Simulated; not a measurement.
# Bands, cutoff and cost in G0W0 for Ga2Se3 (Cc)

Aim: see how the G0W0 gap of Ga2Se3 (Cc) on LDA moves with empty bands and screening cutoff, and what each rung costs.

Calculated with an electronic-structure code; G0W0 on LDA, plane waves, PAW.

## 1. The structure

The structure is monoclinic, space group Cc (No. 9). Conventional cell: a = 6.660 Å, b = 11.650 Å, c = 6.660 Å, α = 90.00°, β = 108.12°, γ = 90.00°. Nearest to Ga lie 4 Se at 2.32 to 2.47 Å. Ga has 4 Se at 2.34 to 2.48 Å nearest. Se has 3 Ga at 2.47 Å nearest. Nearest to Se lie 3 Ga at 2.42 to 2.48 Å. Se has 2 Ga at 2.32 to 2.34 Å nearest. Farther neighbours and most contacts between anions are not listed.

The cell and positions come from the Crystallography Open Database and are kept as given unless a step says otherwise.

## 2. 732 empty bands, screening to 120 eV

Now the one-shot GW correction: screening in the RPA, then the self-energy of the levels asked for. This step takes hard PAW files.

File input.yaml:

```yaml
crystal:
  lattice:
    - [3.33, -5.825, 0.0]
    - [3.33, 5.825, 0.0]
    - [-2.0713146338, 0.0, 6.3297121331]
  atoms:
    - { symbol: Ga, position: [0.2131, 0.7267, 0.9967] }
    - { symbol: Ga, position: [0.7267, 0.2131, 0.4967] }
    - { symbol: Ga, position: [0.5798, 0.4202, 0.0] }
    - { symbol: Ga, position: [0.4202, 0.5798, 0.5] }
    - { symbol: Se, position: [0.6161, 0.1017, 0.1073] }
    - { symbol: Se, position: [0.1017, 0.6161, 0.6073] }
    - { symbol: Se, position: [0.2504, 0.414, 0.1116] }
    - { symbol: Se, position: [0.414, 0.2504, 0.6116] }
    - { symbol: Se, position: [0.9481, 0.7895, 0.1368] }
    - { symbol: Se, position: [0.7895, 0.9481, 0.6368] }
kpoints:
  mp_grid: { grid: [4, 4, 4] }
hamiltonian:
  xc: lda
  pseudopotentials: { kind: paw, source: dft }
scf:
  occupations: { method: fixed }
gw:
  n_empty_bands: 732
  ecut_chi: 120.0
  qp_bands: [v3, c3]
  qp_kpoints: band_edges
  screening: { model: contour_deformation }
```

Run with:

```console
$ dft run input.yaml --threads 16 --pin off --max-ram 82944MiB --backend cuda --events-out ev --progress --plain --runs-dir out --devices 1 --max-vram 78GiB
```

Numbers of over 12 decimals in the logs are rounded to 6 here.

Log:

```text
GPUs: using 1 of 1 available (devices: 1).
Engine: dft, aarch64-unknown-linux-gnu
Pseudopotentials: kind: paw
Pseudopotential: Ga, paw, valence charge 21, recommended cutoff 1020 eV (normal), Ga.paw
Pseudopotential: Se, paw, valence charge 16, recommended cutoff 580 eV (normal), Se.paw
Functional definition: SPW92
  exchange = slater_x
  correlation = pw_c
concurrent solve slots: 12 of 16 are kept, ahead of what memory takes: no pass of the eigensolver takes more rounds on 12
[...]
Crystal: 10 atoms, lattice volume = 245.558 Å³
Basis set: ecut = 1020 eV, 18225 PW (Γ)
Bands: 108, of which v1, the nominal top of the filled ones, is band 90 counted from 1 (89 counted from 0)
Symmetry: 2 space group operations
Space group: Cc (ITA 9), of the structure as read, at distance tolerance 6.3e-5 Å
k-points: 24 of 64 (time reversal used)
Non-local potential: Ga, projectors of the file, l = 0: 3, l = 1: 3, l = 2: 3, l = 3: 2
Non-local potential: Se, projectors of the file, l = 0: 2, l = 1: 2, l = 2: 3, l = 3: 1
PAW form: soft (Blöchl's): semilocal exchange-correlation on the pseudo side does not see the compensation charge
PAW frozen core: Ga, regenerated for the run's functional, and the local potential with it (the file was generated under x = pbe(κ = 0.804, μ = 0.219515), c = pbe(β = 0.066725))
PAW frozen core: Se, regenerated for the run's functional, and the local potential with it (the file was generated under x = pbe(κ = 0.804, μ = 0.219515), c = pbe(β = 0.066725))
PAW one-centre angular grid: Ga, 590 points (default); XC on 64 Gauss nodes
PAW one-centre angular grid: Se, 590 points (default); XC on 64 Gauss nodes
Initial density: superposition of atomic densities (chi_scale 0.1, normalization cell, long waves kept (reshape's long-wave potential 0.08 eV rms))
Initial wavefunctions: pseudopotential atomic-orbital guess
[...]
Functional: x = slater, c = lda
SCF iter   1: F=—  HF=-65662.596665 eV  |F-HF|=—  |Δ(HF+E_count)|=         —  Δρ=9.20e-2  dr2=1.70e1  ethr=3.10e-3  ⟨swp⟩=5.0  Hψ=8071  notcnv=0  defer=344
preconditioner: auto → Resta (q_TF=auto, 2.591 Å⁻¹)  ε∞=2.8  [insulator: Δε(μ)=0.683 eV  Ē_g=16.385 eV  n_scr=76 (ndim 8)  ℏωp=22.2 eV  f_vac=0.056  ε∞_Penn≈2.8]
SCF iter   2: F=—  HF=-65657.580832 eV  |F-HF|=—  |Δ(HF+E_count)|=    5.02e0  Δρ=3.38e-2  dr2=1.03e0  ethr=3.10e-3  ⟨swp⟩=3.0  Hψ=5395  notcnv=0  defer=316
SCF iter   3: F=—  HF=-65657.199289 eV  |F-HF|=—  |Δ(HF+E_count)|=   3.82e-1  Δρ=1.14e-2  dr2=2.96e-1  ethr=5.70e-4  ⟨swp⟩=2.0  Hψ=4821  notcnv=0  defer=380
SCF iter   4: F=—  HF=-65657.101346 eV  |F-HF|=—  |Δ(HF+E_count)|=   9.79e-2  Δρ=5.15e-3  dr2=5.35e-2  ethr=1.64e-4  ⟨swp⟩=2.8  Hψ=2670  notcnv=0  defer=384
SCF iter   5: F=—  HF=-65657.085485 eV  |F-HF|=—  |Δ(HF+E_count)|=   1.59e-2  Δρ=9.28e-4  dr2=1.97e-3  ethr=2.97e-5  ⟨swp⟩=4.0  Hψ=3430  notcnv=0  defer=384
SCF iter   6: F=—  HF=-65657.085151 eV  |F-HF|=—  |Δ(HF+E_count)|=   3.34e-4  Δρ=2.42e-4  dr2=1.54e-4  ethr=1.09e-6  ⟨swp⟩=2.0  Hψ=4055  notcnv=0  defer=384
[...]
SCF iter   8: F=—  HF=-65657.085200 eV  |F-HF|=—  |Δ(HF+E_count)|=   2.03e-6  Δρ=4.75e-5  dr2=2.02e-6  ethr=9.57e-9  ⟨swp⟩=2.0  Hψ=4606  notcnv=0  defer=339
SCF iter   9: F=—  HF=-65657.085200 eV  |F-HF|=—  |Δ(HF+E_count)|=   2.27e-7  Δρ=1.53e-5  dr2=2.35e-7  ethr=1.12e-9  ⟨swp⟩=2.0  Hψ=4395  notcnv=0  defer=341
SCF iter  10: F=-65657.085200 eV  HF=-65657.085200 eV  |F-HF|=1.26e-8  |Δ(HF+E_count)|=   5.94e-9  Δρ=4.90e-6  dr2=2.94e-8  ethr=5.56e-11  ⟨swp⟩=12.1  Hψ=12834  notcnv=0
SCF 1 converged in 10 iterations: F = -65657.085200 eV  dr2 = 2.94e-8
  greatest PAW one-centre occupation: 0.997 electrons in one spin orbital (limit 2), on the Se atom at site 9 (counted from 0), in its partial waves of l = 2
concurrent solve slots: 12 of 16 are kept, ahead of what memory takes: no pass of the eigensolver takes more rounds on 12
[...]
NSCF: frozen V_eff on 24 k-points
[...]
SCF converged after 10 iterations
[...]
7    91     10.0838   -10.0033    -3.8824   -14.4635  0.7701    10.6700    10.6615  root
     7    92     10.2369   -10.4571    -3.9784   -15.0581  0.7659    10.8701    10.8594  root
     7    93     10.3405    -9.6259    -4.0048   -14.2165  0.7689    10.9356    10.9263  root
     8    88      6.3266   -17.4213     1.9248   -15.0123  0.7391     5.8350     5.8424  root
     8    89      6.9156   -17.1248     2.0038   -14.6269  0.7305     6.4127     6.4216  root
     8    90      7.4329   -17.4954     1.7570   -15.2669  0.7411     6.9550     6.9615  root
     8    91      9.8050    -9.5375    -3.7721   -13.8519  0.7748    10.3542    10.3473  root
     8    92      9.8965   -10.0015    -3.8422   -14.4288  0.7717    10.4901    10.4815  root
     8    93     10.2415   -10.5628    -3.9936   -15.1799  0.7653    10.8758    10.8651  root
     9    88      6.5335   -17.6988     1.8302   -15.3930  0.7433     6.0515     6.0579  root
     9    89      6.9368   -16.9866     1.9837   -14.5145  0.7299     6.4396     6.4485  root
     9    90      7.2379   -17.3280     1.9151   -14.9153  0.7360     6.7324     6.7404  root
     9    91      9.1944   -10.1512    -3.6078   -14.3363  0.7771     9.7789     9.7716  root
     9    92      9.5862    -9.6516    -3.7267   -13.9324  0.7753    10.1472    10.1402  root
     9    93      9.8953    -7.0380    -3.7695   -11.1724  0.7876    10.2630    10.2603  root
    10    88      6.2357   -17.4374     1.9521   -15.0021  0.7369     5.7448     5.7525  root
    10    89      7.2133   -17.6383     1.7942   -15.3691  0.7415     6.7317     6.7383  root
    10    90      7.5380   -17.5171     1.8457   -15.1767  0.7392     7.0361     7.0435  root
    10    91      9.6947   -10.4626    -3.7965   -14.8806  0.7726    10.3256    10.3163  root
    10    92     10.2713    -9.5607    -3.9519   -14.0763  0.7700    10.8432    10.8350  root
    10    93     10.4672    -9.9999    -4.0700   -14.6839  0.7654    11.0920    11.0812  root
    11    88      6.3167   -17.7221     1.7711   -15.4909  0.7439     5.8504     5.8566  root
    11    89      7.3374   -17.7310     1.8018   -15.4476  0.7418     6.8492     6.8558  root
    11    90      7.3879   -17.3062     1.8563   -14.9611  0.7377     6.8918     6.8992  root
[...]
19    92     10.2472   -10.7048    -3.9063   -15.2269  0.7645    10.8733    10.8630  root
    19    93     10.3602   -10.2626    -4.0712   -14.9553  0.7649    10.9928    10.9817  root
    21    88      6.5656   -17.8234     1.7338   -15.6410  0.7460     6.1115     6.1170  root
    21    89      7.0756   -17.5847     1.8163   -15.2945  0.7398     6.5949     6.6018  root
    21    90      7.5836   -17.6729     1.8036   -15.3790  0.7412     7.0864     7.0934  root
    21    91      9.3030   -10.4085    -3.6612   -14.6813  0.7766     9.9229     9.9145  root
    21    92      9.5648    -8.9911    -3.7860   -13.2906  0.7772    10.0844    10.0784  root
    21    93      9.8875    -7.3436    -3.7748   -11.5206  0.7857    10.2931    10.2897  root
```

It took 4.1 min on 1 × NVIDIA GB200 (shared by 2 runs) with 16 threads of Arm Neoverse V2, shared host; peak memory 10 GiB.

This step gave:

- bands summed: 822
- RPA ε∞ on this mesh (eigenvalues): 8.316, 8.538, 9.669
- plane waves in the screening matrix: 709
- q-points in the mesh: 64
- G0W0 gap on the mesh: 2.077 eV
- k of the valence top: 0, 0, 0
- k of the conduction bottom: 0, 0, 0
- starting gap on the mesh: 0.9904 eV
- Z at the valence top: 0.7453
- Z at the conduction bottom: 0.7797
- least direct G0W0 gap on the computed points: 2.077 eV

The gap on the mesh goes from 0.99 eV to 2.08 eV, a correction of +1.09 eV. Between the two edge states, bare exchange in place of the xc potential would open the gap by 6.18 eV, and correlation takes back 5.09 eV.

## 3. 1460 empty bands, screening to 190 eV

Bands and screening cutoff are moved together, since each hides the error of the other.

input.yaml, as its differences from that of step 2:

```diff
@@ -24,4 +24,4 @@
 gw:
-  n_empty_bands: 732
-  ecut_chi: 120.0
+  n_empty_bands: 1460
+  ecut_chi: 190.0
   qp_bands: [v3, c3]
```

Log:

```text
GPUs: using 1 of 1 available (devices: 1).
[...]
Crystal: 10 atoms, lattice volume = 245.558 Å³
Basis set: ecut = 1020 eV, 18225 PW (Γ)
Bands: 108, of which v1, the nominal top of the filled ones, is band 90 counted from 1 (89 counted from 0)
Symmetry: 2 space group operations
[...]
k-points: 24 of 64 (time reversal used)
[...]
SCF iter   1: F=—  HF=-65662.596665 eV  |F-HF|=—  |Δ(HF+E_count)|=         —  Δρ=9.20e-2  dr2=1.70e1  ethr=3.10e-3  ⟨swp⟩=5.0  Hψ=8071  notcnv=0  defer=344
[...]
SCF iter   6: F=—  HF=-65657.085151 eV  |F-HF|=—  |Δ(HF+E_count)|=   3.34e-4  Δρ=2.42e-4  dr2=1.54e-4  ethr=1.09e-6  ⟨swp⟩=2.0  Hψ=4055  notcnv=0  defer=384
[...]
SCF iter   8: F=—  HF=-65657.085200 eV  |F-HF|=—  |Δ(HF+E_count)|=   2.03e-6  Δρ=4.75e-5  dr2=2.02e-6  ethr=9.57e-9  ⟨swp⟩=2.0  Hψ=4606  notcnv=0  defer=339
[...]
SCF iter  10: F=-65657.085200 eV  HF=-65657.085200 eV  |F-HF|=1.26e-8  |Δ(HF+E_count)|=   5.94e-9  Δρ=4.90e-6  dr2=2.94e-8  ethr=5.56e-11  ⟨swp⟩=12.1  Hψ=12834  notcnv=0
SCF 1 converged in 10 iterations: F = -65657.085200 eV  dr2 = 2.94e-8
[...]
NSCF: frozen V_eff on 24 k-points
[...]
SCF converged after 10 iterations
[...]
7    91     10.0838   -10.0033    -4.0214   -14.4635  0.7700    10.5270    10.5225  root
     7    92     10.2369   -10.4571    -4.1287   -15.0581  0.7658    10.7149    10.7092  root
     7    93     10.3405    -9.6259    -4.1379   -14.2165  0.7689    10.7984    10.7932  root
     8    88      6.3266   -17.4213     1.7874   -15.0123  0.7389     5.6914     5.7050  root
     8    89      6.9156   -17.1248     1.8726   -14.6269  0.7304     6.2745     6.2903  root
     8    90      7.4329   -17.4954     1.6130   -15.2669  0.7409     6.8051     6.8175  root
     8    91      9.8050    -9.5375    -3.8985   -13.8519  0.7748    10.2247    10.2209  root
     8    92      9.8965   -10.0015    -3.9811   -14.4288  0.7717    10.3474    10.3428  root
[...]
21    90      7.5836   -17.6729     1.6557   -15.3790  0.7410     6.9322     6.9455  root
    21    91      9.3030   -10.4085    -3.8079   -14.6813  0.7766     9.7723     9.7679  root
    21    92      9.5648    -8.9911    -3.8988   -13.2906  0.7773     9.9690     9.9656  root
    21    93      9.8875    -7.3436    -3.8520   -11.5206  0.7858    10.2146    10.2124  root
```

It took 18 min on 1 × NVIDIA GB200 (shared by 2 runs) with 16 threads; peak memory 23 GiB.

Numbers from this step:

```yaml
bands_summed: 1550
rpa_eps_infinity_on_this_mesh_eigenvalues: 8.322, 8.542, 9.674
plane_waves_in_the_screening_matrix: 1457
q_points_in_the_mesh: 64
g0w0_gap_on_the_mesh: 2.064 eV
k_of_the_valence_top: 0, 0, 0
k_of_the_conduction_bottom: 0, 0, 0
starting_gap_on_the_mesh: 0.9904 eV
z_at_the_valence_top: 0.7451
z_at_the_conduction_bottom: 0.7797
least_direct_g0w0_gap_on_the_computed_points: 2.064 eV
```

Against the run with 4×4×4 mesh, 732 empty bands, screening to 120 eV, hard PAW files, the gap moves by −0.013 eV.

## 4. The runs together

Times are wall times on 1 × NVIDIA GB200 (shared by 2 runs) with 16 threads of Arm Neoverse V2, shared host, good to a factor of about two.

| mesh | files | frequency | bands summed | cutoff (eV) | start (eV) | G0W0 (eV) | time | host memory (GiB) |
| --- | --- | --- | --- | --- | --- | --- | --- | --- |
| 4×4×4 | hard PAW | contour deformation | 822 | 120 | 0.990 | 2.077 | 4.1 min | 10 |
| 4×4×4 | hard PAW | contour deformation | 1550 | 190 | 0.990 | 2.064 | 18 min | 23 |

How the two edges are built up, in eV (the quasiparticle level is the starting level plus Σx plus Σc less Vxc):

| run | edge | start | Σx | Σc | Vxc | Z | QP |
| --- | --- | --- | --- | --- | --- | --- | --- |
| 822 bands | valence top | 7.75 | -17.86 | 1.66 | -15.73 | 0.75 | 7.28 |
| 822 bands | conduction bottom | 8.74 | -10.82 | -3.43 | -14.87 | 0.78 | 9.36 |
| 1550 bands | valence top | 7.75 | -17.86 | 1.51 | -15.73 | 0.75 | 7.13 |
| 1550 bands | conduction bottom | 8.74 | -10.82 | -3.60 | -14.87 | 0.78 | 9.19 |

## 5. Outcome

```json
{"822 bands, 120 eV": "2.077 eV", "1550 bands, 190 eV": "2.064 eV", "estimated limit in bands and cutoff": "2.05 eV", "mesh and start": "4×4×4, LDA"}
```

What this shows: A line in one over the bands through the two rungs gives 2.05 eV, −0.01 eV from the top rung; with two points alone it is an unchecked estimate. The rungs stand 0.03 eV (822 bands) and 0.01 eV (1550 bands) from it. From 822 to 1550 bands the gap moves by −0.01 eV while the time grows 4.4-fold. Σc changes by −0.15 eV at the valence top and −0.16 eV at the conduction bottom, so the levels themselves move more than the gap between them. Gaps are over the mesh's points; an edge off the mesh would be missed. The many-body steps are scalar-relativistic: spin-orbit coupling is not in them.

[Paths, hosts, dates, memory and timing lines, banners, echoed tables and standing remarks are left out of the program output.]

[Logs are printed without paths, hosts, clocks, repeated set-up lines and the standing remarks that a program may print on its own settings, such as how far it seeks lower states.]

[Runs of the session that timed out or met a known fault of the program may be left out.]

[Cells called generated may have been cut or substituted from an entry of the Crystallography Open Database or the Materials Project.]

[Hosts, paths, dates, database ids (printed as entryN), source tags and the programs' standing remarks are cut or masked in the printed files.]
